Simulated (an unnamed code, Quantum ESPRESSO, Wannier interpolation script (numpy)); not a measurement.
**MnSb: cost and accuracy of the Hall conductivities**

Aim: repeat the whole chain for MnSb with tighter settings, and see what each step buys.

Calculated with the unnamed code; PBE, plane waves, spinors with spin–orbit coupling; Wannier interpolation.

The database entry behind the starting cell differs from later determinations by our own check (a about 0.5 % long), so it need not match the best structure at ambient conditions.

## (1) Set-up

It takes space group P6_3/mmc (No. 194, hexagonal). The conventional cell has a = 4.150 Å, b = 4.150 Å, c = 5.780 Å, α = 90.00°, β = 90.00°, γ = 120.00°. Mn has 6 Sb at 2.80 Å and 2 Mn at 2.89 Å nearest. Sb has 6 Mn at 2.80 Å nearest. Farther neighbours are not listed.

The cell is taken from the Crystallography Open Database. 

## (2) The state with spin–orbit coupling, the unnamed code

Without spin–orbit coupling the anomalous Hall conductivity of a collinear magnet vanishes, so the run uses two-component states. It also sets the energy scale for the windows of the Wannier step. With the coupling on, the direction of the moments lowers the symmetry and decides which components may be finite. A path through the zone is solved too, as a test for the model.

Starting order: parallel moments, majority spin along (0.00, 0.00, 1.00).

input.yaml

```yaml
crystal:
  lattice:
    - [4.15, 0.0, 0.0]
    - [-2.075, 3.5940054257, 0.0]
    - [0.0, 0.0, 5.78]
  atoms:
    - { symbol: Mn, position: [0.0, 0.0, 0.0], spin: 3.5, spin_axis: [0.0, 0.0, 1.0] }
    - { symbol: Mn, position: [0.0, 0.0, 0.5], spin: 3.5, spin_axis: [0.0, 0.0, 1.0] }
    - { symbol: Sb, position: [0.3333333333, 0.6666666667, 0.25] }
    - { symbol: Sb, position: [0.6666666667, 0.3333333333, 0.75] }
kpoints:
  mp_grid: { grid: [5, 5, 3] }
  band_path:
    path:
      - [0.0, 0.0, 0.0]
      - [0.5, 0.0, 0.0]
      - [0.3333333333, 0.3333333333, 0.0]
      - [0.0, 0.0, 0.0]
      - [0.0, 0.0, 0.5]
      - [0.5, 0.0, 0.5]
    npoints: 15
scf:
  occupations: { method: fermi_dirac, width: 0.05 }
  n_extra_bands: 30
  max_iter: 120
  lower_state_search: "off"
hamiltonian:
  xc: pbe
  pseudopotentials: { kind: nc_fr }
magnetization:
  noncollinear: true
  spin_orbit: true
basis:
  ecutwfc: 910.0
output:
  write_bands: true
  eigenvalues: true
checkpoint:
  write: ck
```

Command:

```
dft run input.yaml --threads 8 --pin off --max-ram 24576MiB --backend cpu --events-out ev --progress --plain --runs-dir out
```

Numbers of over 12 decimals in the logs are rounded to 6 here.

The log of the run:

```text
Warning: basis.ecutwfc = 910 eV is below the records' recommended 1306.14654 eV, and the density's cutoff is lower with it unless basis.ecutrho_ratio is high enough to keep the records' density cutoff: compare with a run at a higher cutoff
scf.n_extra_bands = 30 over 60 filled bands (N_el = 60.0): the run solves 90 bands
Engine: dft, aarch64-unknown-linux-gnu
Pseudopotentials: kind: nc_fr
[...]
k-point 0: bands = [... 56 lower, 12.4942, 12.5547, 12.5848, 12.7871, 12.8440, 13.0902, 13.1604, 13.9283, ... 26 higher]
  k-point 1: bands = [... 56 lower, 11.5162, 12.7456, 12.7476, 12.8607, 13.0556, 13.3363, 13.3422, 13.5330, ... 26 higher]
  k-point 2: bands = [... 56 lower, 11.5526, 11.7622, 11.8216, 11.9969, 12.9635, 13.0941, 13.0959, 13.4338, ... 26 higher]
  k-point 9: bands = [... 56 lower, 10.6252, 10.9041, 11.0556, 11.5549, 12.5555, 13.1647, 13.1866, 13.3541, ... 26 higher]
[key lines of the parts left out:]
SCF converged after 13 iterations
Magnetization: |M| = 6.9989 μB,  M = (-0.0000, +0.0000, +6.9989) μB
Free energy (F): -10872.083929 eV
Fermi energy:    12.405132 eV
```

It took 44 s on 8 threads of Arm Neoverse V2, shared host; peak memory 3.3 GiB; 5.8 min of CPU time.

Read from the output:

```yaml
fermi_energy: 12.41 eV
magnetization: 6.999 μB
```

The run ends ferromagnetic, in the typed pattern.

The cutoff lies under the one recommended for these potentials, to save time; total energies need not be converged at it.

## (3) The Wannier set

Hall sums need up to millions of k-points, far too many to solve directly. Wannier functions carry the Hamiltonian from a coarse mesh to any point. States in the frozen window are kept exactly on the mesh, and the wide outer window gives the s and p orbitals states to project on.

Trial orbitals: Mn 4s, Mn 4p, Mn 3d, Sb 5s and Sb 5p (52 spinor functions). The windows are counted from the Fermi energy of the run before: outer to 32.1 eV above it, frozen to 2.0 eV.

input.yaml, the sections that differ from step 2:

```yaml
kpoints:
  mp_grid: { grid: [5, 5, 3] }
checkpoint:
  read: ck
  post_process_only: true
output:
  wannier:
    kmesh: [3, 3, 3]
    projections:
      - { species: Mn, l: s, shell: 4 }
      - { species: Mn, l: p, shell: 4 }
      - { species: Mn, l: d, shell: 3 }
      - { species: Sb, l: s, shell: 5 }
      - { species: Sb, l: p, shell: 5 }
    seedname: w
    disentanglement:
      window: [0.72, 44.53]
      frozen_window: [0.72, 14.41]
      conv_tol: 1.0e-07
      mix: 1.0
    minimise: true
    stability_check: false
    conv_tol: 1.0e-05
    max_iter: 1500
    write_tb: true
    ahc: { kmesh: [12, 12, 12], sigma_tolerance_s_per_cm: 50.0 }
# crystal, scf, hamiltonian, magnetization, basis: as in step 2
```

The log of the run:

```text
[...]
Mn: the file doesn't list 4p, so it is added from the neutral free atom
[...]
Crystal: 4 atoms, lattice volume = 86.209 Å³
Basis set: ecut = 910 eV, 5399 PW (Γ)
Bands: 90, of which v1, the nominal top of the filled ones, is band 60 counted from 1 (59 counted from 0)
Symmetry: 12 space group operations + 12 with time reversal
[...]
k-points: 10 of 75
[...]
WARN: <dir> 2072 periodic images of 1908 elements of H(R) lie 4.88e-4 to 1.95e-3 Å beyond their element's nearest image, near the 9.77e-4 Å window within which an element is shared among its images; whether they share it moves the interpolated H(k) by 2.1e-1 eV (Frobenius norm, root mean square over the Brillouin zone); at the model's own mesh points H(k) does not change
[key lines of the parts left out:]
Magnetization: |M| = 6.9989 μB,  M = (-0.0000, -0.0000, +6.9989) μB
Free energy (F): -10872.083929 eV
Fermi energy:    12.405132 eV
```

Elapsed: 76 s, on 8 threads; peak memory 4 GiB; 9.6 min of CPU time.

This step gave:

```
gauge-invariant spread      : 43.45 Å²
total spread                : 54.63 Å²
line searches of the spread : 475
subspace iterations         : 66
```

The run warns that some states missed the solver's threshold; the test on the path below shows whether that reached the model.

## (4) Sums over the zone

Now the model is summed over the zone. Several meshes show the convergence; the finer ones use the symmetry of the state to skip equivalent points.

A script picks the subspace from the projections, lowers the spread by a short descent, and takes spin and orbital operators from the orthonormalised projections. Pairs of states closer than 0.02 eV are damped in the spin and orbital sums (the key broadening serves the optics alone). Meshes are rounded to multiples of the Wannier mesh, and the results are averaged over the point group, which imposes its zeros and equalities. The tops of the windows are set anew from the energies on the Wannier mesh. Vectors are given as (σ_yz, σ_zx, σ_xy). The axis is that of the majority spin, which the programs print as a positive magnetization (up less down electrons); the magnetic moment of electrons points against their spin, so papers that count along it give the other sign.

berry.in

```
seed = w
model = projections
fermi_energy = 12.40513
temperature = 300
threads = 8
electrons = 24
moments = 0.000 0.000 3.296  -0.000 -0.000 3.296  0.000 -0.000 -0.071  -0.000 0.000 -0.071
meshes = 24 24 24  51 51 51  75 75 75
reduce_mesh = true
outer_window = 0.72 44.19
frozen_window = 0.72 14.41
subspace_iterations = 15
spread_steps = 150
start = atomic
broadening = 0.1
plane = -0.0 -0.5 -0.5  0 1 0  0 0 1
plane_points = 61
node_window = 0.2
node_mesh = 10
tight_binding_limit = true
bands_file = bands.tsv
path = 0 0 0  0.5 -0 0  0.33333333 0.33333333 0  0 0 0  0 0 0.5  0.5 -0 0.5
check_window = 1.5
```

Command:

```
python berry.py berry.in
```

The log of the run:

```text
Wannier interpolation of Berry-phase quantities

 bands 170, functions 52, k-points 27 (3 3 3), neighbours 8
 states in the outer window: 126 to 133; frozen: 30 to 34
 subspace: Omega_I = 43.6503 A^2 after 15 iterations; least singular value of the projections 1.60e-01; spread descent 54 steps; share on the trial orbitals 0.9798
 total spread 68.8447 A^2
   n      centre (A)                     spread (A^2)
   1   -0.0001    0.0000   -0.0001     1.7771
   2   -0.0001   -0.0004    0.0001     1.8273
   3    0.0003   -0.0001    2.8900     1.7771
   4    0.0003    0.0006    2.8900     1.8273
   5    0.0000    0.0000    0.0001     2.0796
   6    0.0000    0.0000   -0.0001     2.1727
[...]
sums are averaged over 24 operations of the point group (12 with time reversal)
 Fermi level of the model for 24 electrons at 300 K: 12.4064 eV (+1 meV from the typed one)

 bands on the path within 1.5 eV of the Fermi level: miss against the run's own, r.m.s. 33.4 meV, largest 254 meV (1554 levels)
 model ready after 15 s

 anomalous Hall conductivity at the Fermi level (S/cm)
   mesh            T = 0: yz          zx          xy    |  T: yz          zx          xy       seconds   points summed
   24   24   24          0.0         0.0      -471.3  |         0.0         0.0      -554.2      11.7     13824
   51   51   51          0.0         0.0      -513.9  |         0.0         0.0      -686.2       7.1      8019
   75   75   75          0.0         0.0      -617.5  |         0.0         0.0      -612.3      19.0     22815
 mesh 24 24 24: spin Hall z:xy x:yz y:zx     126.1      91.8     189.0; orbital     446.3     788.0     709.4; Nernst   0.000   0.000   0.605
 mesh 51 51 51: spin Hall z:xy x:yz y:zx     166.7     110.2     157.8; orbital     448.3     780.5     721.9; Nernst   0.000   0.000   1.431
 mesh 75 75 75: spin Hall z:xy x:yz y:zx     151.2     127.4     158.4; orbital     440.8     784.2     714.6; Nernst   0.000   0.000   0.929
 without the off-diagonal position elements, mesh 51 51 51, at T:         0.0         0.0      -688.8
 largest part removed by the averaging on the shifted mesh 24 24 24 (noise of model and mesh): ahc 24, shc 33, ohc 69

 at the Fermi level, T = 300 K: states below 24.000, density of states 1.972 /eV a cell
 anomalous Nernst conductivity yz zx xy (A/(m K)):     0.000     0.000     0.929
 plasma energies xx yy zz (eV):    4.582    4.582    4.981
 spin moment of the model (muB):    0.000    0.000    6.932
 orbital moment about the atoms (muB):   0.0000   0.0000   0.0559
 spin Hall conductivity ((hbar/e) S/cm); rows current, columns field
   x         0.0        0.0        0.0
             0.0        0.0      127.4
             0.0     -158.4        0.0
   y         0.0        0.0     -127.4
             0.0        0.0        0.0
           158.4        0.0        0.0
   z         0.0      151.2        0.0
          -151.2        0.0        0.0
             0.0        0.0        0.0
 orbital (atom-centred) Hall conductivity ((hbar/e) S/cm); rows current, columns field
   x         0.0        0.0        0.0
             0.0        0.0      784.2
             0.0     -714.6        0.0
   y         0.0        0.0     -784.2
             0.0        0.0        0.0
           714.6        0.0        0.0
   z         0.0      440.8        0.0
          -440.8        0.0        0.0
             0.0        0.0        0.0
[...]
curvature map on 61 x 61 points: largest |Omega| x y z (A^2)        0.0     3796.5    12599.1

 touching points of neighbouring bands within 0.2 eV: 18 found (8 s; the search isn't exhaustive)
    k (fractional)              lower band  E-EF (eV)  Chern number
  -0.2875  -0.3881   0.0000       25      -0.076 line or unresolved
  -0.3642  -0.3023   0.0000       25      -0.072 line or unresolved
   0.3330   0.3563   0.0000       25      -0.068 line or unresolved
   0.0000   0.4996  -0.4474       24       0.197 line or unresolved
  -0.4432  -0.2260   0.0000       24      -0.151 line or unresolved
   0.4321   0.2383   0.0000       24      -0.133 line or unresolved
  -0.3902  -0.3916  -0.0820       25      -0.111       +1
  -0.3264  -0.2362   0.0000       24      -0.135 line or unresolved
   0.0000   0.3025   0.3995       24       0.020       +1
  -0.3044   0.3043   0.3978       24       0.012       +1
   0.3060  -0.3062   0.3954       24       0.004       +1
   0.2145   0.3922  -0.0871       25      -0.102       +1
   0.0000   0.0000   0.0375       20       0.090       +1
   0.3259   0.2441   0.0000       24      -0.125 line or unresolved
   0.3260   0.3023   0.0000       25      -0.072 line or unresolved
   0.4383   0.3327   0.0000       24      -0.145 line or unresolved
   0.3266   0.4410   0.0000       24      -0.141 line or unresolved
   0.3136   0.3493   0.0000       25      -0.065 line or unresolved

 done after 74 s
```

Elapsed: 74 s, on 8 threads; peak memory 0.51 GiB; 6.5 min of CPU time.

The model follows the run's bands within 1.5 eV of the Fermi energy to 33 meV r.m.s. and 254 meV at worst, inside the 50 and 400 meV that were set as limits.

On the meshes from coarse to fine the Hall conductivity along the spin axis at 300 K reads -554, -686 and -612 S/cm. The last step changes it by about 12 %, so the sum is not converged.

On the meshes from coarse to fine the spin Hall component z:xy at 300 K reads 126, 167 and 151 (hbar/e) S/cm. The last step changes it by about 10 %, so the sum is not converged.

T = 300 K, mesh [75, 75, 75]. Anomalous Hall conductivity, xy against shift of the Fermi energy, zero at the neutral filling:

```
shift of the Fermi energy (eV)  anomalous Hall conductivity, xy (S/cm)
                         -1.50                                     399
                         -1.40                                     169
                         -1.30                                    -136
                         -1.20                                    -538
                         -1.10                                    -503
                         -1.00                                    -287
                         -0.90                                    -167
                         -0.80                                    -375
                         -0.65                                    -288
                         -0.55                                    -171
                         -0.45                                    -1.3
                         -0.35                                    -735
                         -0.25                                    -545
                         -0.15                                    -503
                         -0.05                                    -570
                          0.00                                    -612
                          0.05                                    -699
                          0.15                                    -842
                          0.25                                    -844
                          0.35                                    -615
                          0.45                                    -340
                          0.55                                    -244
                          0.65                                    -750
                          0.80                                    -500
                          0.90                                     119
                          1.00                                     284
                          1.10                                    -249
                          1.20                                    -453
                          1.30                                    -610
                          1.40                                    -436
                          1.50                                    -183
```

T = 300 K, mesh [75, 75, 75]. Spin Hall conductivity, z:xy against shift of the Fermi energy, zero at the neutral filling:

shift of the Fermi energy (eV), spin Hall conductivity, z:xy ((hbar/e) S/cm) and a bar from the least value:
```
    -1.50        386 ######################
    -1.35        494 #########################
    -1.20        654 ##############################
    -1.05        369 #####################
    -0.95        200 ################
    -0.80        203 ################
    -0.65        179 ###############
    -0.50         88 ############
    -0.35        108 #############
    -0.20         76 ############
    -0.05        118 #############
     0.00        151 ##############
     0.05        191 ###############
     0.20        202 ################
     0.35        -34 ########
     0.50       -205 ###
     0.65       -300 
     0.80         76 ############
     0.95        627 #############################
     1.05        581 ############################
     1.20        267 ##################
     1.35        322 ####################
     1.50        605 ############################
```

## (5) Self-consistent run, the unnamed code

The chain is run anew with the cutoff, the self-consistent mesh, the Wannier mesh and the top of the frozen window raised together, so their effects aren't told apart.

Starting order: parallel moments, majority spin along (0.00, 0.00, 1.00).

input.yaml, the sections that differ from step 3:

```yaml
kpoints:
  mp_grid: { grid: [6, 6, 4] }
  band_path:
    path:
      - [0.0, 0.0, 0.0]
      - [0.5, 0.0, 0.0]
      - [0.3333333333, 0.3333333333, 0.0]
      - [0.0, 0.0, 0.0]
      - [0.0, 0.0, 0.5]
      - [0.5, 0.0, 0.5]
    npoints: 15
basis:
  ecutwfc: 1040.0
output:
  write_bands: true
  eigenvalues: true
checkpoint:
  write: ck
# crystal, scf, hamiltonian, magnetization: as in step 3
```

Command:

```
dft run input.yaml --threads 8 --pin off --max-ram 24576MiB --backend cpu --events-out ev --progress --plain --runs-dir out
```

The log of the run:

```text
[...]
Crystal: 4 atoms, lattice volume = 86.209 Å³
Basis set: ecut = 1040 eV, 6547 PW (Γ)
Bands: 90, of which v1, the nominal top of the filled ones, is band 60 counted from 1 (59 counted from 0)
Symmetry: 12 space group operations + 12 with time reversal
[...]
k-points: 21 of 144 (time reversal used)
[...]
k-point 0: bands = [... 56 lower, 12.4983, 12.5611, 12.5712, 12.7679, 12.8260, 13.0995, 13.1477, 13.9491, ... 26 higher]
  k-point 1: bands = [... 56 lower, 11.8395, 12.6439, 12.6454, 12.9643, 13.3637, 13.4415, 13.5341, 13.5763, ... 26 higher]
  k-point 2: bands = [... 56 lower, 11.7770, 11.7770, 13.0313, 13.0313, 13.0356, 13.0356, 13.2262, 13.2262, ... 26 higher]
  k-point 20: bands = [... 56 lower, 10.5294, 10.5831, 11.1657, 11.2284, 12.9472, 12.9507, 13.1997, 13.2120, ... 26 higher]
[key lines of the parts left out:]
SCF converged after 12 iterations
Magnetization: |M| = 6.8178 μB,  M = (+0.0000, -0.0000, +6.8178) μB
Free energy (F): -10873.327501 eV
Fermi energy:    12.402477 eV
```

It took 64 s on 8 threads; peak memory 3.8 GiB; 8.5 min of CPU time.

Read from the output:

- Fermi energy: 12.40 eV
- magnetization: 6.818 μB

The run ends ferromagnetic, in the typed pattern.

Against the run before, the free energy moves by -311 meV an atom.

## (6) The Wannier set

The Wannier step is made anew for this run.

Trial orbitals: Mn 4s, Mn 4p, Mn 3d, Sb 5s and Sb 5p (52 spinor functions). The windows are counted from the Fermi energy of the run before: outer to 32.1 eV above it, frozen to 3.0 eV.

input.yaml, the sections that differ from step 5:

```yaml
kpoints:
  mp_grid: { grid: [6, 6, 4] }
checkpoint:
  read: ck
  post_process_only: true
output:
  wannier:
    kmesh: [4, 4, 3]
    projections:
      - { species: Mn, l: s, shell: 4 }
      - { species: Mn, l: p, shell: 4 }
      - { species: Mn, l: d, shell: 3 }
      - { species: Sb, l: s, shell: 5 }
      - { species: Sb, l: p, shell: 5 }
    seedname: w
    disentanglement:
      window: [0.71, 44.53]
      frozen_window: [0.71, 15.4]
      conv_tol: 1.0e-07
      mix: 1.0
    minimise: true
    stability_check: false
    conv_tol: 1.0e-05
    max_iter: 1500
    write_tb: true
    ahc: { kmesh: [12, 12, 9], sigma_tolerance_s_per_cm: 10.0 }
# crystal, scf, hamiltonian, magnetization, basis: as in step 5
```

The log of the run:

```text
[...]
Mn: the file doesn't list 4p, so it is added from the neutral free atom
[...]
Crystal: 4 atoms, lattice volume = 86.209 Å³
Basis set: ecut = 1040 eV, 6547 PW (Γ)
Bands: 90, of which v1, the nominal top of the filled ones, is band 60 counted from 1 (59 counted from 0)
Symmetry: 12 space group operations + 12 with time reversal
[...]
k-points: 21 of 144 (time reversal used)
[...]
k-point 0: bands = [... 56 lower, 12.4983, 12.5611, 12.5712, 12.7679, 12.8260, 13.0995, 13.1477, 13.9491, ... 26 higher]
  k-point 1: bands = [... 56 lower, 11.8395, 12.6439, 12.6454, 12.9643, 13.3637, 13.4415, 13.5341, 13.5763, ... 26 higher]
  k-point 2: bands = [... 56 lower, 11.7770, 11.7770, 13.0313, 13.0313, 13.0356, 13.0356, 13.2262, 13.2262, ... 26 higher]
  k-point 20: bands = [... 56 lower, 10.5294, 10.5831, 11.1657, 11.2284, 12.9472, 12.9507, 13.1997, 13.2120, ... 26 higher]
[...]
[key lines of the parts left out:]
Magnetization: |M| = 6.8178 μB,  M = (+0.0000, -0.0000, +6.8178) μB
Free energy (F): -10873.327501 eV
Fermi energy:    12.402477 eV
```

The job ended after 2.7 min (8 threads; peak memory 4.9 GiB; 21 min of CPU time).

This step gave:

```yaml
gauge_invariant_spread: 46.91 Å²
total_spread: 58.45 Å²
line_searches_of_the_spread: 612
subspace_iterations: 72
```

The run warns that some states missed the solver's threshold; the test on the path below shows whether that reached the model.

(Continued in part 2 of 3.)

[Logs and program files are shortened in this print: banners, set-up blocks, solver, clock and traceback lines can be left out without a mark of their own.]

[Logs are printed without paths, hosts, clocks, repeated set-up lines and the standing remarks that a program may print on its own settings, such as how far it seeks lower states.]

[Hosts, paths, dates, database ids (printed as entryN), source tags and the programs' standing remarks are cut or masked in the printed files.]

[Where a cell is said to come from a database of computed structures, the database is the Materials Project.]

[Lattice constants of own cells that a recipe calls measured were typed without a cited source.]

[This study's Quantum ESPRESSO runs used version 7.5.]
